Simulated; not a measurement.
## Quasiparticle gap of CdSe (F-43m)

How far does one-shot GW move the PBE gap of CdSe (F-43m)?

Program: an electronic-structure code. Level of theory: PBE, then G0W0 on it, plane waves, PAW. Results are calculated unless marked as measured.

**Experimental background.**

- Gap 1.69 ± 0.02 eV: direct gap from (alpha E)^2 extrapolation; spectroscopic ellipsometry; 300 K; film (fully relaxed MBE film, 304 nm) on GaAs(100) (“Band gap bowing of binary alloys: Experimental results compared to theoretical tight-binding supercell calculations for CdZnSe”, 2010, arxiv:1007.2297).

### 1. Starting point

Symmetry: F-43m, No. 216, cubic system. Conventional cell: a = 6.050 Å, b = 6.050 Å, c = 6.050 Å, α = 90.00°, β = 90.00°, γ = 90.00°. Nearest to Cd lie 4 Se at 2.62 Å. Nearest to Se lie 4 Cd at 2.62 Å. Farther neighbours and most contacts between anions are not listed.

As a file:

```cif
data_structure
_symmetry_space_group_name_H-M 'F-43m'
_symmetry_Int_Tables_number 216
_cell_length_a 6.0500
_cell_length_b 6.0500
_cell_length_c 6.0500
_cell_angle_alpha 90.000
_cell_angle_beta 90.000
_cell_angle_gamma 90.000
_cell_volume 221.45
loop_
_atom_site_label
_atom_site_type_symbol
_atom_site_symmetry_multiplicity
_atom_site_Wyckoff_symbol
_atom_site_fract_x
_atom_site_fract_y
_atom_site_fract_z
_atom_site_occupancy
Cd1 Cd 4 a 0.00000 0.00000 0.00000 1
Se1 Se 4 c 0.25000 0.25000 0.25000 1
```

Geometry: measured lattice cell, ions relaxed with PBE; the structure entry is the Materials Project's. The runs that relaxed it are not among those shown.

### 2. The PBE band structure

The cheap functional maps the bands first; the places of the edges decide which points the dearer methods must see.

This step: DFT, PBE, plane waves, PAW; PAW set soft_1.

Contents of input.yaml:

```yaml
crystal:
  lattice:
    - [0.0, 3.025, 3.025]
    - [3.025, 0.0, 3.025]
    - [3.025, 3.025, 0.0]
  atoms:
    - { symbol: Cd, position: [0.0, 0.0, 0.0] }
    - { symbol: Se, position: [0.75, 0.75, 0.75] }
kpoints:
  mp_grid: { grid: [6, 6, 6] }
  band_path:
    path:
      - [[0.0, 0.0, 0.0], [-0.5, -0.5, 0.0], [-0.375, -0.375, 0.25]]
      - [[-0.375, 0.0, 0.375], [0.0, 0.0, 0.0], [0.0, 0.0, 0.5], [-0.5, -0.25, 0.25], [-0.5, -0.5, 0.0]]
    npoints: 10
hamiltonian:
  xc: pbe
  pseudopotentials: { kind: paw, paw: { folder: soft_1 } }
scf:
  occupations: { method: fermi_dirac, width: 0.02 }
  n_extra_bands: 4
output:
  eigenvalues: true
  write_density: true
  write_potential: true
  elf: true
  volumetric_format: npy
```

Launch:

```
$ dft run input.yaml --threads 3 --pin off --max-ram 92160MiB --backend cuda --events-out ev --progress --plain --runs-dir out --devices 1 --max-vram 13GiB
```

Numbers of over 12 decimals in the logs are rounded to 6 here.

What it wrote:

```text
scf.n_extra_bands = 4 over 18 filled bands (N_el = 36.0): the run solves 22 bands
GPUs: using 1 of 1 available (devices: 1).
Engine: dft, x86_64-unknown-linux-gnu
Pseudopotentials: kind: paw
Pseudopotential: Cd, paw, valence charge 20, recommended cutoff 420 eV (normal), soft_1/Cd.paw
Pseudopotential: Se, paw, valence charge 16, recommended cutoff 420 eV (normal), soft_1/Se.paw
Functional definition: PBE
  parameter kappa = 0.804
  parameter beta = 0.066725
  exchange = pbe_x(kappa = kappa, mu = beta*pi^2/3)
  correlation = pbe_c(beta = beta)
device memory: the entry about to start is reckoned to put 0.9 GiB on a device that reports 56.6 GiB free (of which the cap on the GPU budget leaves the run 13.0 GiB)
GPU FFT provider: cuFFT
GPU libraries: cuBLAS 13.8.2, cuFFT 12.4.0, cuSOLVER 12.3.4
Crystal: 2 atoms, lattice volume = 55.361 Å³
Basis set: ecut = 420 eV, 1067 PW (Γ)
Bands: 22, of which v1, the nominal top of the filled ones, is band 18 counted from 1 (17 counted from 0)
Symmetry: 24 space group operations
Space group: F-43m (ITA 216), of the structure as read, at distance tolerance 3.8e-5 Å
k-points: 16 of 216 (time reversal used)
Non-local potential: Cd, projectors of the file, l = 0: 3, l = 1: 2, l = 2: 2, l = 3: 1
Non-local potential: Se, projectors of the file, l = 0: 2, l = 1: 2, l = 2: 3, l = 3: 1
PAW form: soft (Blöchl's): semilocal exchange-correlation on the pseudo side does not see the compensation charge
PAW one-centre angular grid: Cd, 590 points (default); XC on 64 Gauss nodes
PAW one-centre angular grid: Se, 590 points (default); XC on 64 Gauss nodes
Initial density: superposition of atomic densities (chi_scale 0.1, normalization cell, long waves kept (reshape's long-wave potential 0.00 eV rms))
Initial wavefunctions: pseudopotential atomic-orbital guess
GPU buffer pool allocated for 27000 grid points (all kernels)
GPU transforms: local potential and band sums: pruned to the plane-wave sphere, on 30×30×30
Functional: x = pbe(κ = 0.804, μ = 0.219515), c = pbe(β = 0.066725)
SCF iter   1: F=—  HF=-13725.358289 eV  |F-HF|=—  |Δ(HF+E_count)|=         —  Δρ=5.10e-2  dr2=1.40e0  ethr=3.10e-3  ⟨swp⟩=5.8  Hψ=1528  notcnv=0
preconditioner: auto → none  [insulator: Δε(μ)=0.324 eV  Ē_g=12.969 eV  σ=0.020 eV  W_gap=1.00  n_scr=14 (ndim 8)  ℏωp=21.2 eV  f_vac=0.159  D(μ)=0.00/eV (n_scr^D=0)  ε∞_Penn≈3.7]
SCF iter   2: F=—  HF=-13724.894082 eV  |F-HF|=—  |Δ(HF+E_count)|=   4.64e-1  Δρ=2.07e-2  dr2=1.90e-1  ethr=3.10e-3  ⟨swp⟩=4.0  Hψ=894  notcnv=0
SCF iter   3: F=—  HF=-13724.833044 eV  |F-HF|=—  |Δ(HF+E_count)|=   6.10e-2  Δρ=9.30e-3  dr2=2.62e-2  ethr=5.28e-4  ⟨swp⟩=2.4  Hψ=681  notcnv=0
SCF iter   4: F=—  HF=-13724.827988 eV  |F-HF|=—  |Δ(HF+E_count)|=   5.06e-3  Δρ=9.56e-4  dr2=2.42e-4  ethr=7.28e-5  ⟨swp⟩=2.3  Hψ=643  notcnv=0
SCF iter   5: F=—  HF=-13724.828242 eV  |F-HF|=—  |Δ(HF+E_count)|=   2.54e-4  Δρ=1.56e-4  dr2=6.83e-6  ethr=6.73e-7  ⟨swp⟩=2.0  Hψ=639  notcnv=0
SCF iter   6: F=—  HF=-13724.828552 eV  |F-HF|=—  |Δ(HF+E_count)|=   3.10e-4  Δρ=1.95e-5  dr2=2.76e-7  ethr=1.90e-8  ⟨swp⟩=2.0  Hψ=640  notcnv=0
SCF iter   7: F=-13724.828552 eV  HF=-13724.828552 eV  |F-HF|=5.52e-8  |Δ(HF+E_count)|=   2.65e-7  Δρ=1.24e-5  dr2=9.17e-8  ethr=2.78e-10  ⟨swp⟩=4.0  Hψ=1457  notcnv=0
SCF 1 converged in 7 iterations: F = -13724.828552 eV  dr2 = 9.17e-8
  greatest PAW one-centre occupation: 1.000 electrons in one spin orbital (limit 2), on the Cd atom at site 0 (counted from 0), in its partial waves of l = 0
device memory: the entry about to start is reckoned to put 1.3 GiB on a device that reports 54.5 GiB free (of which the cap on the GPU budget leaves the run 13.0 GiB)
NSCF: frozen V_eff on 62 k-points, pencils in batches of 32, up to order 100
SCF converged after 7 iterations
Free energy (F): -13724.828552 eV
Harris-Foulkes:  -13724.828552 eV  (|F-HF|=5.52e-8)
Internal energy: -13724.828552 eV  (E = F + TS)
E sigma→0 (E₀):  -13724.828552 eV
Fermi energy:    7.860055 eV
--- Per-component energies (eV) ---
  E_band       = -889.699467
  E_kinetic    = 552.164673
  E_local      = -6586.926970  (includes V_loc(G=0)·N_el)
  E_nonlocal   = -234.421112
  E_hartree    = 3205.820843
  E_xc         = -242.358490
  E_vxc        = -287.374237  (∫ρ·V_xc dr)
  E_paw        = -6229.038462  (= ΣΔE_a)
  E_vpaw       = -744.755719  (= ΣTr[D̂ρ^β])
  E_aug_tail   = -0.000045  (compensation charges beyond the density's cutoff)
  E_ewald      = -4190.068988
  E_smearing   = -0.000000  (= −TS)
  E_closure    = -0.000000  (closes the sum)
  Σ components = -13724.828552   (vs F -13724.828552, Δ=0.00e0)
--- Band table (eV; the first three rows and the last of 16) ---
  k-point 0: bands = [... 14 lower, -0.0639, 7.5296, 7.5296, 7.5296, 8.1686, 13.4729, 13.4729, 13.4729]
  k-point 1: bands = [... 14 lower, -0.0649, 5.8088, 7.3132, 7.3132, 9.4756, 13.2432, 13.8026, 13.8026]
  k-point 2: bands = [... 14 lower, -0.0537, 3.9514, 6.9313, 6.9313, 9.9649, 14.0512, 14.0512, 14.1269]
  k-point 15: bands = [... 14 lower, 0.4122, 3.4469, 5.3357, 5.3396, 11.8897, 12.2132, 15.1470, 15.5984]
```

The job ended after 12 s (1 × NVIDIA H100 80GB HBM3 (shared by 6 runs) with 3 threads of AMD EPYC 7R13 (Zen 3), shared host; peak memory 0.9 GiB).

In the SCF lines HF is the Harris–Foulkes energy and dr2 the Hartree energy of the density residual, in eV; the loop may stop once dr2 is under the threshold and the program's other checks hold. Hψ counts applications of the Hamiltonian.

Numbers from this step:

| Property | Result |
| --- | --- |
| filled bands | 18 |
| gap | 0.6390 eV |
| valence top at | Γ |
| conduction bottom at | Γ |
| least direct gap | 0.6390 eV |

The gap is direct, at Γ.

The electronic bands at the labelled points (eV, zero at the top of the highest nominally filled band):

```
    point  band 15  band 16  band 17  band 18  band 19  band 20  band 21  band 22
        Γ    -7.59     0.00     0.00     0.00     0.64     5.94     5.94     5.94
  halfway    -7.56    -2.59    -1.06    -1.06     3.33     4.21     7.68     7.68
        X    -7.22    -4.15    -1.91    -1.91     3.12     3.78     9.16    10.31
  halfway    -7.18    -4.13    -2.19    -1.81     3.39     4.16     8.81     9.65
        U    -7.13    -4.09    -2.59    -1.56     3.72     5.19     8.30     8.64
jump to K    -7.13    -4.09    -2.59    -1.56     3.72     5.19     8.30     8.64
  halfway    -7.55    -2.98    -1.44    -0.44     3.22     5.70     6.35     6.68
        Γ    -7.59     0.00     0.00     0.00     0.64     5.94     5.94     5.94
  halfway    -7.59    -2.70    -0.41    -0.41     2.33     5.98     6.47     6.47
        L    -7.29    -4.48    -0.77    -0.77     2.42     6.46     6.46     7.45
  halfway    -7.20    -4.22    -2.03    -1.26     3.91     5.45     6.87     8.05
        W    -7.09    -4.06    -2.29    -2.28     5.10     5.21     6.51     7.60
  halfway    -7.15    -4.11    -2.10    -2.10     3.86     4.35     8.44     8.46
        X    -7.22    -4.15    -1.91    -1.91     3.12     3.78     9.16    10.31
```

ELF in the ac plane of a cell with a along [110], b along [-110] and c along [001] of the cube at fractional y = 0.000, with atoms of Cd and Se within 0.2 Å of it. It is the smooth field of the valence electrons, not physical close to the nuclei.

Ten even steps from '_' (0.01) to '@' (0.88), each cell a mean:
```
%%++--::..::::....::==##%%++--::..::::....::==##
==--::....______..::--====--::....______..::--==
::::....__________..::::::::....__________..::::
......______________..........______________....
________________________________________________
________________________________________________
__________....____________________....__________
______..::--==--..____________..::--==--..______
____..==**######++::________..==**######++::____
__..==**%%%%%%%%##++::____..==**%%%%%%%%##++::__
__::++%%%%**++##%%##--..__::++%%%%**++##%%##--..
..::**%%##--..++%%##==....::**%%##--..++%%##==..
..::++%%%%==--**%%##--....::++%%%%==--**%%##--..
--::::**%%%%##%%%%==::----::::**%%%%##%%%%==::--
**==::--##%%%%%%++::--++**==::--##%%%%%%++::--++
@@**--::--****++::::==%%@@**--::--****++::::==%%
```
Columns run along a (8.6 Å), rows up along c (6.0 Å), edges of the conventional cell, whose origin can differ from the input's. Atoms in or near the plane, at fractional coordinates: Cd at (0.50, 0.00), Cd at (0.00, 0.00), Se at (0.75, 0.25), Se at (0.25, 0.25).

Electrostatic potential energy in the ac plane of a cell with a along [110], b along [-110] and c along [001] of the cube at fractional y = 0.000, with atoms of Cd and Se within 0.2 Å of it. With pseudopotentials it is smooth inside the atoms' cores, unlike the true potential.

Ten even steps from '_' (-21 eV) to '@' (13 eV), each cell a mean:
```
____--##@@@@@@@@%%++..______--##@@@@@@@@%%++..__
..::++%%@@@@@@@@@@##--....::++%%@@@@@@@@@@##--..
++**%%@@@@@@@@@@@@%%##**++**%%@@@@@@@@@@@@%%##**
%%@@@@@@@@@@@@@@@@@@@@%%%%@@@@@@@@@@@@@@@@@@@@%%
@@@@@@@@@@@@@@@@@@@@@@@@@@@@@@@@@@@@@@@@@@@@@@@@
@@@@@@@@@@@@@@@@@@@@@@@@@@@@@@@@@@@@@@@@@@@@@@@@
@@@@@@@@@@@@@@@@@@@@@@@@@@@@@@@@@@@@@@@@@@@@@@@@
@@@@@@@@@@@@@@@@@@@@@@@@@@@@@@@@@@@@@@@@@@@@@@@@
@@@@@@@@@@%%%%%%@@@@@@@@@@@@@@@@@@%%%%%%@@@@@@@@
@@@@@@%%**====++%%@@@@@@@@@@@@%%**====++%%@@@@@@
@@@@@@##--++**--++%%@@@@@@@@@@##--++**--++%%@@@@
@@@@%%++==@@@@**--##@@@@@@@@%%++==@@@@**--##@@@@
##%%%%**--%%@@++==##%%%%##%%%%**--%%@@++==##%%%%
--==####==--==--**##**----==####==--==--**##**--
__..==####****##%%**::____..==####****##%%**::__
____::##%%@@@@@@%%==..______::##%%@@@@@@%%==..__
```
Columns run along a (8.6 Å; values clipped at the 3rd and 97th percentile), rows up along c (6.0 Å), edges of the conventional cell, whose origin can differ from the input's. Atoms in or near the plane, at fractional coordinates: Cd at (0.50, 0.00), Cd at (0.00, 0.00), Se at (0.75, 0.25), Se at (0.25, 0.25).

### 3. G0W0 on the 4×4×4 mesh

Now the one-shot GW correction: screening in the RPA, then the self-energy of the levels asked for. This step takes PAW set soft_1 files.

This step: G0W0 on PBE, plane waves, PAW; PAW set soft_1.

input.yaml, the sections that differ from step 2:

```yaml
kpoints:
  mp_grid: { grid: [4, 4, 4] }
scf:
  occupations: { method: fixed }
gw:
  n_empty_bands: 355
  ecut_chi: 200.0
  qp_bands: [v2, c2]
  qp_kpoints: band_edges
  screening: { model: contour_deformation }
# crystal, hamiltonian: as in step 2
# output: removed
```

What it wrote:

```text
GPUs: using 1 of 1 available (devices: 1).
[...]
GPU FFT provider: cuFFT
GPU libraries: cuBLAS 13.8.2, cuFFT 12.4.0, cuSOLVER 12.3.4
Crystal: 2 atoms, lattice volume = 55.361 Å³
Basis set: ecut = 420 eV, 1067 PW (Γ)
Bands: 22, of which v1, the nominal top of the filled ones, is band 18 counted from 1 (17 counted from 0)
Symmetry: 24 space group operations
[...]
k-points: 8 of 64 (time reversal used)
[...]
GPU buffer pool allocated for 27000 grid points (all kernels)
[...]
SCF iter   1: F=—  HF=-13725.299343 eV  |F-HF|=—  |Δ(HF+E_count)|=         —  Δρ=5.10e-2  dr2=1.37e0  ethr=3.10e-3  ⟨swp⟩=4.6  Hψ=648  notcnv=0  defer=13
[...]
SCF iter   7: F=-13724.782900 eV  HF=-13724.782900 eV  |F-HF|=4.78e-9  |Δ(HF+E_count)|=   6.30e-8  Δρ=2.77e-6  dr2=3.12e-9  ethr=2.78e-10  ⟨swp⟩=5.1  Hψ=698  notcnv=0
SCF 1 converged in 7 iterations: F = -13724.782900 eV  dr2 = 3.12e-9
[...]
NSCF: frozen V_eff on 8 k-points
the band table was solved once the SCF had ended and its energy, with any forces and stress, was formed, with the checks that follow a solve (814 applications of the Hamiltonian). They found nothing against the state; the energy, forces and stress were not computed again (output.eigenvalues in the input reference)
[...]
G₀W₀ screening: q 1/8
[... further progress lines ...]
[...]
SCF converged after 7 iterations
Free energy (F): -13724.782900 eV
[...]
Internal energy: -13724.782900 eV  (E = F + TS)
E sigma→0 (E₀):  -13724.782900 eV
Fermi energy:    7.554551 eV
[...]
--- Band table (eV; the first three rows and the last of 8) ---
  k-point 0: bands = [... 14 lower, -0.0661, 7.5546, 7.5546, 7.5546, 8.1811, 13.4797, 13.4797, 13.4797]
  k-point 1: bands = [... 14 lower, -0.0640, 4.8430, 7.1390, 7.1390, 9.8711, 13.5269, 14.0080, 14.0080]
  k-point 2: bands = [... 14 lower, 0.2434, 3.0669, 6.7812, 6.7812, 9.9559, 13.9950, 13.9950, 14.9943]
  k-point 7: bands = [... 14 lower, 0.4445, 3.4866, 5.2617, 5.2728, 12.6473, 12.7582, 14.0432, 15.1508]
--- G₀W₀: contour deformation, 8 samples at zero and on the imaginary axis and 3 off it, 64 q-points, 355 empty bands' worth ---
  eigenvalues of the whole cell's RPA ε∞ on this k-mesh (on a slab, of 1 + 4πα/V) = 37.5646, 37.5646, 37.5646; static W/v taken at q = 0 is 0.026621
  gw.qp_kpoints: band_edges: 5 of 8 stored k-points solved, in 1 pass; an edge of the gap read off the rows below is read off those points alone
    valence top: of the k-points left out ik 5 came nearest to being solved in a further pass, in band 18 (counted from 1, as in the quasiparticle table): it holds the edge there only if its correction is more favourable than any solved in that band by at least 0.798 eV; those differ by 0.093 eV
    conduction bottom: of the k-points left out ik 4 came nearest to being solved in a further pass, in band 19 (counted from 1, as in the quasiparticle table): it holds the edge there only if its correction is more favourable than any solved in that band by at least 2.984 eV; those differ by 0.181 eV
    ik  band        ε_KS         Σx   Σc(E_QP)       V_xc       Z   E_QP_lin       E_QP  E_QP is
     0    17      7.5546   -20.1402     1.9705   -17.5216  0.7171     6.8638     6.9065  root
     0    18      7.5546   -20.1402     1.9705   -17.5216  0.7171     6.8638     6.9065  root
     0    19      8.1811    -8.9327    -3.9040   -12.7715  0.7456     8.1162     8.1159  root
     0    20     13.4797    -6.6315    -4.5173   -11.2093  0.7283    13.5404    13.5402  root
     1    17      7.1390   -19.4908     2.0587   -16.7577  0.7144     6.4185     6.4646  root
     1    18      7.1390   -19.4908     2.0587   -16.7577  0.7144     6.4185     6.4646  root
     1    19      9.8711    -8.8856    -4.0624   -12.9321  0.7387     9.8552     9.8551  root
     1    20     13.5269    -7.3359    -4.5717   -11.8829  0.7202    13.5022    13.5021  root
     2    17      6.7812   -18.9860     2.1592   -16.1297  0.7113     6.0337     6.0842  root
     2    18      6.7812   -18.9860     2.1592   -16.1297  0.7113     6.0337     6.0842  root
     2    19      9.9559    -8.2728    -4.1472   -12.4356  0.7425     9.9715     9.9715  root
     2    20     13.9950    -6.6933    -4.5180   -11.2491  0.7245    14.0328    14.0327  root
     3    17      6.4883   -18.5666     2.2143   -15.6477  0.7087     5.7313     5.7837  root
     3    18      6.4883   -18.5666     2.2143   -15.6477  0.7087     5.7313     5.7837  root
     3    19     10.8801    -9.1805    -4.1207   -13.2694  0.7319    10.8484    10.8483  root
     3    20     11.7530    -6.9117    -4.2307   -11.1424  0.7394    11.7528    11.7528  root
     6    17      5.6451   -17.4452     2.4665   -14.2375  0.6983     4.8413     4.9038  root
     6    18      5.6451   -17.4452     2.4665   -14.2375  0.6983     4.8413     4.9038  root
     6    19     10.6548    -6.2623    -3.7785    -9.8753  0.7494    10.4909    10.4893  root
     6    20     11.3235    -8.6331    -4.2043   -12.8866  0.7364    11.3727    11.3726  root
```

Wall time 17 s (1 × NVIDIA H100 80GB HBM3 (shared by 6 runs) with 3 threads); peak memory 1.3 GiB; 9.6 s of CPU time.

Numbers from this step:

- bands summed: 373
- RPA ε∞ on this mesh (eigenvalues): 37.56, 37.56, 37.56
- plane waves in the screening matrix: 339
- q-points in the mesh: 64
- G0W0 gap on the mesh: 1.209 eV
- k of the valence top: 0, 0, 0
- k of the conduction bottom: 0, 0, 0
- starting gap on the mesh: 0.6266 eV
- Z at the valence top: 0.7171
- Z at the conduction bottom: 0.7456
- least direct G0W0 gap on the computed points: 1.209 eV

The gap on the mesh goes from 0.63 eV to 1.21 eV, a correction of +0.58 eV. Between the two edge states, bare exchange in place of the xc potential would open the gap by 6.46 eV, and correlation takes back 5.87 eV.

Limits: finite bands, cutoff and mesh; mesh may overstate the screening; no spin-orbit coupling; coarse k mesh. v1 is the top filled band, c1 the lowest empty one. The levels before and after the correction (eV, zero at the valence-band top of each column):

```csv
,conduction bottom,valence top
Kohn-Sham,0.63,0.00
G0W0,1.21,0.00
```

|  | level | occupation | energy (eV) |
| --- | --- | --- | --- |
| Kohn-Sham | Γ v2-v1 | 2 | 0.000 |
| Kohn-Sham | Γ c1 | 0 | 0.627 |
| Kohn-Sham | Γ c2 | 0 | 5.925 |
| G0W0 | Γ v2-v1 | 2 | 0.000 |
| G0W0 | Γ c1 | 0 | 1.209 |
| G0W0 | Γ c2 | 0 | 6.634 |

[end of part 1 of 2]

[Paths, hosts, dates, memory and timing lines, banners, echoed tables and standing remarks are left out of the program output.]

[Logs are printed without paths, hosts, clocks, repeated set-up lines and the standing remarks that a program may print on its own settings, such as how far it seeks lower states.]

[Runs of the session that timed out or met a known fault of the program may be left out.]

[Cells called generated may have been cut or substituted from an entry of the Crystallography Open Database or the Materials Project.]

[Hosts, paths, dates, database ids (printed as entryN), source tags and the programs' standing remarks are cut or masked in the printed files.]
